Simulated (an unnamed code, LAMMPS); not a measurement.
**Site preference of a vacancy of O in amorphous 92HfO2-8Al2O3 (mol %) (76 atoms)**

At which site of amorphous 92HfO2-8Al2O3 (mol %) (76 atoms) does a vacancy of O cost least, and what about the site decides it?

Main program and level: unnamed code; Kohn-Sham DFT, PBE, PAW (set soft_2), plane waves.

## (1) The starting structure

The cell holds 76 atoms: 22 Hf, 4 Al and 50 O. Cell: a = 10.052 Å, b = 10.052 Å, c = 10.052 Å, α = 90.0°, β = 90.0°, γ = 90.0°. 76 atoms (22 Zr, 4 Al, 50 O) placed at random at 4.77 g/cm³, melted at 5000 K for 10 ps at fixed volume with the Morse and Coulomb pair potential with partial charges (Pedone, Malavasi, Menziani, Cormack and Segre, J. Phys. Chem. B 110, 11780 (2006)). Quenched from 5000 K to 300 K at 50 K/ps and fixed volume, held 5 ps, then minimised at fixed cell. Then Zr was replaced by Hf (the potential has no terms for the new elements, so the cell is a start for a DFT relaxation).

What the set-up can't give: The quench rate of 50 K/ps is many orders above laboratory rates, so the cell is likely richer in defects and strain than a real sample. The network of bonds at the start is that of the classical potential that made the cell, and needn't be the one that DFT or experiment would give. The Brillouin zone is sampled at Γ only, in a cell whose shortest periodic width is 10 Å. The levels lack spin–orbit coupling, which is large for the heavy elements here.

## (2) Single point at the start

A single point comes first, to see the forces before anything moves.

input.yaml

```yaml
crystal:
  lattice:
    - [10.0519, 0.0, 0.0]
    - [0.0, 10.0519, 0.0]
    - [0.0, 0.0, 10.0519]
  atoms:
    - { symbol: Hf, position: [0.72722, 0.77655, 0.31111] }
    - { symbol: Hf, position: [0.65522, 0.47175, 0.527] }
    - { symbol: Hf, position: [0.1823, 0.74733, 0.85574] }
    - { symbol: Hf, position: [0.96775, 0.25992, 0.49886] }
    - { symbol: Hf, position: [0.66967, 0.07024, 0.50469] }
    - { symbol: Hf, position: [0.8289, 0.16569, 0.83371] }
    - { symbol: Hf, position: [0.0785, 0.61125, 0.39002] }
    - { symbol: Hf, position: [0.18294, 0.98102, 0.33718] }
    - { symbol: Hf, position: [0.43241, 0.82061, 0.05108] }
    - { symbol: Hf, position: [0.43716, 0.76602, 0.37841] }
    - { symbol: Hf, position: [0.93862, 0.63585, 0.08063] }
    - { symbol: Hf, position: [0.27218, 0.5172, 0.60174] }
    - { symbol: Hf, position: [0.18815, 0.22812, 0.84002] }
    - { symbol: Hf, position: [0.71198, 0.78863, 0.77372] }
    - { symbol: Hf, position: [0.97764, 0.92201, 0.57541] }
    - { symbol: Hf, position: [0.17853, 0.33844, 0.23158] }
    - { symbol: Hf, position: [0.35716, 0.9268, 0.68883] }
    - { symbol: Hf, position: [0.48653, 0.29323, 0.74932] }
    - { symbol: Hf, position: [0.9329, 0.97386, 0.03459] }
    - { symbol: Hf, position: [0.79028, 0.29573, 0.20834] }
    - { symbol: Hf, position: [0.35483, 0.44869, 0.99083] }
    - { symbol: Hf, position: [0.91348, 0.54634, 0.72252] }
    - { symbol: Al, position: [0.45716, 0.05109, 0.26881] }
    - { symbol: Al, position: [0.71786, 0.48655, 0.92784] }
    - { symbol: Al, position: [0.50907, 0.32328, 0.2779] }
    - { symbol: Al, position: [0.53817, 0.15566, 0.00846] }
    - { symbol: O, position: [0.45916, 0.43572, 0.5859] }
    - { symbol: O, position: [0.06169, 0.29412, 0.6865] }
    - { symbol: O, position: [0.55976, 0.78219, 0.90162] }
    - { symbol: O, position: [0.85777, 0.09721, 0.6354] }
    - { symbol: O, position: [0.16984, 0.40408, 0.43604] }
    - { symbol: O, position: [0.17571, 0.33608, 0.02293] }
    - { symbol: O, position: [0.80452, 0.9053, 0.45744] }
    - { symbol: O, position: [0.49939, 0.01689, 0.10088] }
    - { symbol: O, position: [0.3201, 0.70408, 0.69906] }
    - { symbol: O, position: [0.39288, 0.2379, 0.94461] }
    - { symbol: O, position: [0.29082, 0.63325, 0.42424] }
    - { symbol: O, position: [0.37671, 0.40463, 0.19728] }
    - { symbol: O, position: [0.3186, 0.90468, 0.89563] }
    - { symbol: O, position: [0.57422, 0.9321, 0.64968] }
    - { symbol: O, position: [0.07523, 0.08421, 0.47927] }
    - { symbol: O, position: [0.32759, 0.87202, 0.23046] }
    - { symbol: O, position: [0.51807, 0.17352, 0.37504] }
    - { symbol: O, position: [0.28886, 0.14987, 0.26627] }
    - { symbol: O, position: [0.33778, 0.92427, 0.4803] }
    - { symbol: O, position: [0.30051, 0.40841, 0.78435] }
    - { symbol: O, position: [0.57286, 0.93042, 0.35226] }
    - { symbol: O, position: [0.69912, 0.58514, 0.69445] }
    - { symbol: O, position: [0.64752, 0.40903, 0.33228] }
    - { symbol: O, position: [0.55001, 0.44248, 0.9049] }
    - { symbol: O, position: [0.80449, 0.4643, 0.0856] }
    - { symbol: O, position: [0.63719, 0.25915, 0.6091] }
    - { symbol: O, position: [0.89162, 0.7614, 0.67549] }
    - { symbol: O, position: [0.82384, 0.1565, 0.05272] }
    - { symbol: O, position: [0.07765, 0.81881, 0.41699] }
    - { symbol: O, position: [0.88744, 0.64074, 0.30632] }
    - { symbol: O, position: [0.07806, 0.58552, 0.59716] }
    - { symbol: O, position: [0.59219, 0.25576, 0.13846] }
    - { symbol: O, position: [0.82472, 0.82447, 0.13637] }
    - { symbol: O, position: [0.80877, 0.95276, 0.86485] }
    - { symbol: O, position: [0.102, 0.54751, 0.19353] }
    - { symbol: O, position: [0.14056, 0.89505, 0.70395] }
    - { symbol: O, position: [0.34155, 0.13828, 0.71266] }
    - { symbol: O, position: [0.54569, 0.72445, 0.20069] }
    - { symbol: O, position: [0.79698, 0.18244, 0.38508] }
    - { symbol: O, position: [0.05019, 0.02085, 0.19167] }
    - { symbol: O, position: [0.04773, 0.80226, 0.00203] }
    - { symbol: O, position: [0.60693, 0.66701, 0.44886] }
    - { symbol: O, position: [0.62114, 0.17122, 0.85949] }
    - { symbol: O, position: [0.80855, 0.64007, 0.90835] }
    - { symbol: O, position: [0.05892, 0.58017, 0.86906] }
    - { symbol: O, position: [0.82172, 0.37753, 0.82799] }
    - { symbol: O, position: [0.31783, 0.65094, 0.9931] }
    - { symbol: O, position: [0.98247, 0.31531, 0.28782] }
    - { symbol: O, position: [0.86058, 0.43466, 0.54385] }
    - { symbol: O, position: [0.02686, 0.10961, 0.89303] }
kpoints:
  mp_grid: { grid: [1, 1, 1] }
hamiltonian:
  xc: pbe
scf:
  occupations: { method: fermi_dirac, width: 0.025 }
output:
  forces: true
```

Command:

```console
$ dft run input.yaml --threads 4 --pin off --max-ram 8192MiB --backend cpu --events-out ev --progress --plain --runs-dir out
```

Numbers of over 12 decimals in the logs are rounded to 6 here.

Log:

```text
Engine: dft, x86_64-unknown-linux-gnu
Pseudopotentials: kind: paw
Pseudopotential: Hf, paw, valence charge 26, recommended cutoff 420 eV (normal), Hf.paw
Pseudopotential: Al, paw, valence charge 3, recommended cutoff 420 eV (normal), Al.paw
Pseudopotential: O, paw, valence charge 6, recommended cutoff 420 eV (normal), O.paw
Functional definition: PBE
  parameter kappa = 0.804
  parameter beta = 0.066725
  exchange = pbe_x(kappa = kappa, mu = beta*pi^2/3)
  correlation = pbe_c(beta = beta)
Crystal: 76 atoms, lattice volume = 1015.651 Å³
Basis set: ecut = 420 eV, 19933 PW (Γ), exchange–correlation on 144×144×144 points (8 copies of the dense FFT grid, shifted against one another)
Bands: 518, of which v1, the nominal top of the filled ones, is band 442 counted from 1 (441 counted from 0)
Symmetry: 1 space group operations
Space group: P1 (ITA 1), of the structure as read, at distance tolerance 1.0e-4 Å
k-points: 1
Non-local potential: Hf, projectors of the file, l = 0: 3, l = 1: 2, l = 2: 2, l = 3: 3
Non-local potential: Al, projectors of the file, l = 0: 2, l = 1: 2, l = 2: 1
Non-local potential: O, projectors of the file, l = 0: 2, l = 1: 2, l = 2: 1
PAW form: soft (Blöchl's): semilocal exchange-correlation on the pseudo side does not see the compensation charge
PAW one-centre angular grid: Hf, 590 points (default); XC on 64 Gauss nodes
PAW one-centre angular grid: Al, 110 points (default); XC on 64 Gauss nodes
PAW one-centre angular grid: O, 110 points (default); XC on 64 Gauss nodes
Initial density: superposition of atomic densities (neutral atoms: chi_scale 0, normalization atom), corrected by the library's trained network
Initial wavefunctions: pseudopotential atomic-orbital guess
Functional: x = pbe(κ = 0.804, μ = 0.219515), c = pbe(β = 0.066725)
SCF iter   1: F=—  HF=-376511.112721 eV  |F-HF|=—  |Δ(HF+E_count)|=         —  Δρ=3.79e-3  dr2=1.54e-1  ethr=1.77e-3  ⟨swp⟩=4.0  Hψ=1616  notcnv=0  defer=45
preconditioner: auto → Resta (q_TF=auto, 2.666 Å⁻¹)  ε∞=5.0  [insulator: Δε(μ)=3.597 eV  Ē_g=16.933 eV  σ=0.025 eV  W_gap=1.00  n_scr=340 (ndim 8)  ℏωp=33.8 eV  f_vac=0.132  D(μ)=0.00/eV (n_scr^D=0)  ε∞_Penn≈5.0]
SCF iter   2: F=—  HF=-376511.096756 eV  |F-HF|=—  |Δ(HF+E_count)|=   1.60e-2  Δρ=1.89e-3  dr2=3.17e-2  ethr=1.75e-5  ⟨swp⟩=2.0  Hψ=954  notcnv=0  defer=72
SCF iter   3: F=—  HF=-376511.097545 eV  |F-HF|=—  |Δ(HF+E_count)|=   7.89e-4  Δρ=8.18e-4  dr2=9.80e-3  ethr=3.58e-6  ⟨swp⟩=2.0  Hψ=765  notcnv=0  defer=67
automatic band count: iteration 3 solves 513 bands in place of 518: the levels show a gap, and the empty bands left out lie too high to hold charge; the band table lists the bands solved (type scf.n_extra_bands for more)
SCF iter   4: F=—  HF=-376511.097550 eV  |F-HF|=—  |Δ(HF+E_count)|=   4.62e-6  Δρ=2.54e-4  dr2=8.38e-4  ethr=1.11e-6  ⟨swp⟩=2.0  Hψ=755  notcnv=0  defer=67
SCF iter   5: F=—  HF=-376511.097665 eV  |F-HF|=—  |Δ(HF+E_count)|=   1.15e-4  Δρ=1.51e-4  dr2=2.51e-4  ethr=9.48e-8  ⟨swp⟩=2.0  Hψ=887  notcnv=0  defer=67
SCF iter   6: F=—  HF=-376511.097608 eV  |F-HF|=—  |Δ(HF+E_count)|=   5.65e-5  Δρ=4.58e-5  dr2=2.44e-5  ethr=2.84e-8  ⟨swp⟩=2.0  Hψ=878  notcnv=0  defer=67
SCF iter   7: F=—  HF=-376511.099382 eV  |F-HF|=—  |Δ(HF+E_count)|=   1.77e-3  Δρ=2.95e-5  dr2=9.25e-6  ethr=2.76e-9  ⟨swp⟩=2.0  Hψ=952  notcnv=0  defer=67
SCF iter   8: F=—  HF=-376511.099384 eV  |F-HF|=—  |Δ(HF+E_count)|=   2.63e-6  Δρ=1.21e-5  dr2=1.66e-6  ethr=1.05e-9  ⟨swp⟩=2.0  Hψ=888  notcnv=0  defer=67
SCF iter   9: F=—  HF=-376511.099385 eV  |F-HF|=—  |Δ(HF+E_count)|=   1.11e-6  Δρ=4.81e-6  dr2=2.69e-7  ethr=1.87e-10  ⟨swp⟩=2.0  Hψ=888  notcnv=0  defer=67
SCF iter  10: F=—  HF=-376511.099386 eV  |F-HF|=—  |Δ(HF+E_count)|=   1.70e-7  Δρ=3.49e-6  dr2=1.20e-7  ethr=1.13e-11  ⟨swp⟩=4.0  Hψ=1707  notcnv=0
SCF iter  11: F=-376511.099386 eV  HF=-376511.099386 eV  |F-HF|=7.74e-9  |Δ(HF+E_count)|=   2.50e-8  Δρ=1.23e-6  dr2=1.83e-8  ethr=1.13e-11  ⟨swp⟩=4.0  Hψ=1698  notcnv=0
SCF 1 converged in 11 iterations: F = -376511.099386 eV  dr2 = 1.83e-8
  greatest PAW one-centre occupation: 0.999 electrons in one spin orbital (limit 2), on the Hf atom at site 8 (counted from 0), in its partial waves of l = 0
SCF converged after 11 iterations
Free energy (F): -376511.099386 eV
Harris-Foulkes:  -376511.099386 eV  (|F-HF|=7.74e-9)
Internal energy: -376511.099386 eV  (E = F + TS)
E sigma→0 (E₀):  -376511.099386 eV
Fermi energy:    12.344848 eV
--- Per-component energies (eV) ---
  E_band       = -3083.755494
  E_kinetic    = 18034.395019
  E_local      = -165291.921694  (includes V_loc(G=0)·N_el)
  E_nonlocal   = -24918.421767
  E_hartree    = 75074.991356
  E_xc         = -10421.126726
  E_vxc        = -10641.704038  (∫ρ·V_xc dr)
  E_paw        = -162154.310500  (= ΣΔE_a)
  E_vpaw       = 29583.797875  (= ΣTr[D̂ρ^β])
  E_aug_tail   = 0.123208  (compensation charges beyond the density's cutoff)
  E_ewald      = -106834.828281
  E_smearing   = -0.000000  (= −TS)
  E_closure    = 0.000000  (closes the sum)
  Σ components = -376511.099386   (vs F -376511.099386, Δ=0.00e0)
--- Forces (eV/Å), atoms counted from 1 ---
  atom   1  Hf     1.05739265     0.30468652    -0.08829839
  atom   2  Hf     0.03129377     0.21871261     0.41896108
  atom   3  Hf    -0.83050288    -0.41314763    -0.27399248
  atom   4  Hf     0.40313263    -0.13929589     0.18686952
  atom   5  Hf    -0.18011012     0.18683346    -0.55201410
  atom   6  Hf    -0.04346754     0.75471962    -0.69627985
  atom   7  Hf    -0.80940726     0.74259429    -0.38410241
  atom   8  Hf    -1.79231430     0.78063812    -1.28339602
  atom   9  Hf     1.17367822    -0.56564107    -1.51408407
  atom  10  Hf    -0.50479509    -0.35860874     0.29392072
  atom  11  Hf     0.18187118     0.77411841     0.38891105
  atom  12  Hf     0.16675663     0.97948048     0.20500373
  atom  13  Hf    -1.47648365    -0.46606404    -0.78960806
  atom  14  Hf    -1.60403947     1.09739423     0.71408978
[...]
atom  75  O     -0.18178544    -0.14656445    -0.06261321
  atom  76  O      0.43837802     0.39433569    -0.10685319
  max |Σ_I F_I| component: 6.75e-5 eV/Å
```

It took 86 s on 4 threads of AMD EPYC (Zen 3), shared host; peak memory 1.7 GiB.

In the SCF lines HF is the Harris–Foulkes energy and dr2 the Hartree energy of the density residual, in eV; the loop may stop once dr2 is under the threshold and the program's other checks hold. Hψ counts applications of the Hamiltonian.

The r.m.s. force at the start is 0.48 eV/Å.

## (3) Relaxation

The atoms are relaxed in the fixed cell, aiming at the force tolerance of the input.

input.yaml

```yaml
crystal:
  lattice:
    - [10.0519, 0.0, 0.0]
    - [0.0, 10.0519, 0.0]
    - [0.0, 0.0, 10.0519]
  atoms:
    [... the 76 atom lines of step 2 ...]
kpoints:
  mp_grid: { grid: [1, 1, 1] }
hamiltonian:
  xc: pbe
scf:
  occupations: { method: fermi_dirac, width: 0.025 }
output:
  forces: true
relax:
  f_tol: 0.05
  max_steps: 150
```

Log:

```text
[...]
Crystal: 76 atoms, lattice volume = 1015.651 Å³
Basis set: ecut = 420 eV, 19933 PW (Γ), exchange–correlation on 144×144×144 points (8 copies of the dense FFT grid, shifted against one another)
Bands: 531, of which v1, the nominal top of the filled ones, is band 442 counted from 1 (441 counted from 0)
Symmetry: 1 space group operations
[...]
k-points: 1
[...]
SCF iter   1: F=—  HF=-376511.111425 eV  |F-HF|=—  |Δ(HF+E_count)|=         —  Δρ=3.79e-3  dr2=1.54e-1  ethr=1.77e-3  ⟨swp⟩=5.0  Hψ=1663  notcnv=0  defer=53
[...]
SCF iter   5: F=—  HF=-376511.099344 eV  |F-HF|=—  |Δ(HF+E_count)|=   1.18e-4  Δρ=1.51e-4  dr2=2.46e-4  ethr=9.23e-8  ⟨swp⟩=2.0  Hψ=887  notcnv=0  defer=85
SCF iter   6: F=-376511.099377 eV  HF=-376511.099359 eV  |F-HF|=1.86e-5  |Δ(HF+E_count)|=   1.46e-5  Δρ=4.53e-5  dr2=2.34e-5  ethr=7.07e-9  ⟨swp⟩=3.0  Hψ=2125  notcnv=0
SCF 1 converged in 6 iterations: F = -376511.099377 eV  dr2 = 2.34e-5
[...]
relax step   1: F+E_penalty+E_count = -376511.09937735 eV  Δ(F+E_penalty+E_count) = +0.000e0 eV  max|allowed force component| = 1.992e0 eV/Å  Δτ_max = 0.0000 Å  (6 SCF iters, dr2 threshold 6.25e-5 eV, accepted)
[...]
relax step   2: F+E_penalty+E_count = -376511.96790403 eV  Δ(F+E_penalty+E_count) = -8.685e-1 eV  max|allowed force component| = 8.114e-1 eV/Å  Δτ_max = 0.1389 Å  (7 SCF iters, dr2 threshold 1.00e-4 eV, accepted)
[...]
relax step   3: F+E_penalty+E_count = -376512.45018909 eV  Δ(F+E_penalty+E_count) = -4.823e-1 eV  max|allowed force component| = 6.304e-1 eV/Å  Δτ_max = 0.0543 Å  (6 SCF iters, dr2 threshold 4.12e-5 eV, accepted)
relax step   4: F+E_penalty+E_count = -376512.89554627 eV  Δ(F+E_penalty+E_count) = -4.454e-1 eV  max|allowed force component| = 2.862e-1 eV/Å  Δτ_max = 0.2000 Å  (7 SCF iters, dr2 threshold 6.59e-5 eV, accepted)
relax step   5: F+E_penalty+E_count = -376513.00178722 eV  Δ(F+E_penalty+E_count) = -1.062e-1 eV  max|allowed force component| = 2.902e-1 eV/Å  Δτ_max = 0.2000 Å  (7 SCF iters, dr2 threshold 1.69e-5 eV, accepted)
relax step   6: F+E_penalty+E_count = -376513.10664106 eV  Δ(F+E_penalty+E_count) = -1.049e-1 eV  max|allowed force component| = 2.409e-1 eV/Å  Δτ_max = 0.2000 Å  (7 SCF iters, dr2 threshold 1.74e-5 eV, accepted)
relax step   7: F+E_penalty+E_count = -376513.18021663 eV  Δ(F+E_penalty+E_count) = -7.358e-2 eV  max|allowed force component| = 1.909e-1 eV/Å  Δτ_max = 0.1965 Å  (6 SCF iters, dr2 threshold 4.00e-5 eV, accepted)
relax step   8: F+E_penalty+E_count = -376513.23368524 eV  Δ(F+E_penalty+E_count) = -5.347e-2 eV  max|allowed force component| = 9.202e-2 eV/Å  Δτ_max = 0.1630 Å  (7 SCF iters, dr2 threshold 2.29e-5 eV, accepted)
relax step   9: F+E_penalty+E_count = -376513.23948769 eV  Δ(F+E_penalty+E_count) = -5.802e-3 eV  max|allowed force component| = 1.062e-1 eV/Å  Δτ_max = 0.1102 Å  (9 SCF iters, accepted)
relax step  10: F+E_penalty+E_count = -376513.24103956 eV  Δ(F+E_penalty+E_count) = -1.552e-3 eV  max|allowed force component| = 7.845e-2 eV/Å  Δτ_max = 0.0279 Å  (7 SCF iters, dr2 threshold 2.62e-6 eV, accepted)
relax step  11: F+E_penalty+E_count = -376513.24322194 eV  Δ(F+E_penalty+E_count) = -2.182e-3 eV  max|allowed force component| = 2.720e-2 eV/Å  Δτ_max = 0.0196 Å  (6 SCF iters, dr2 threshold 3.36e-6 eV, accepted)
[...]
relax step  12: F+E_penalty+E_count = -376513.24322282 eV  Δ(F+E_penalty+E_count) = -8.802e-7 eV  max|allowed force component| = 2.716e-2 eV/Å  Δτ_max = 0.0000 Å  (4 SCF iters, accepted)
SCF converged after 4 iterations
Free energy (F): -376513.243223 eV
[...]
Internal energy: -376513.243223 eV  (E = F + TS)
E sigma→0 (E₀):  -376513.243223 eV
Fermi energy:    12.256883 eV
[...]
Σ components = -376513.243223   (vs F -376513.243223, Δ=0.00e0)
--- Forces (eV/Å), atoms counted from 1 ---
  atom   1  Hf    -0.00176860    -0.00349582     0.00928109
  atom   2  Hf    -0.00093624     0.00072635    -0.00057608
  atom   3  Hf     0.01126304     0.01125889    -0.00433945
  atom   4  Hf     0.01239356     0.00503307     0.00504976
[...]
atom  76  O     -0.00056452     0.00146648    -0.00053189
  max |Σ_I F_I| component: 1.02e-4 eV/Å
--- Relaxed structure (12 steps of the walk, 12 accepted, 0 SCFs on fresh bases) ---
  F+E_penalty+E_count = -376513.24322282 eV   max|allowed force component| = 2.716e-2 eV/Å
  atoms:
    - { symbol: Hf, position: [0.726938, 0.776205, 0.318977] }
    - { symbol: Hf, position: [0.662843, 0.492462, 0.516708] }
    - { symbol: Hf, position: [0.176720, 0.750209, 0.839812] }
    - { symbol: Hf, position: [0.984657, 0.266260, 0.499485] }
[...]
- { symbol: O, position: [0.030321, 0.108373, 0.901565] }
```

Run time: 11 min. Hardware: 4 threads; peak memory 1.7 GiB.

The relaxation converged after 12 steps, 2.14 eV below its start, with a largest force component of 0.027 eV/Å.

(Part 1 of 4 ends here.)

[Logs are printed without paths, hosts, clocks, repeated set-up lines and the standing remarks that a program may print on its own settings, such as how far it seeks lower states.]

[Hosts, paths, dates, database ids (printed as entryN), source tags and the programs' standing remarks are cut or masked in the printed files.]
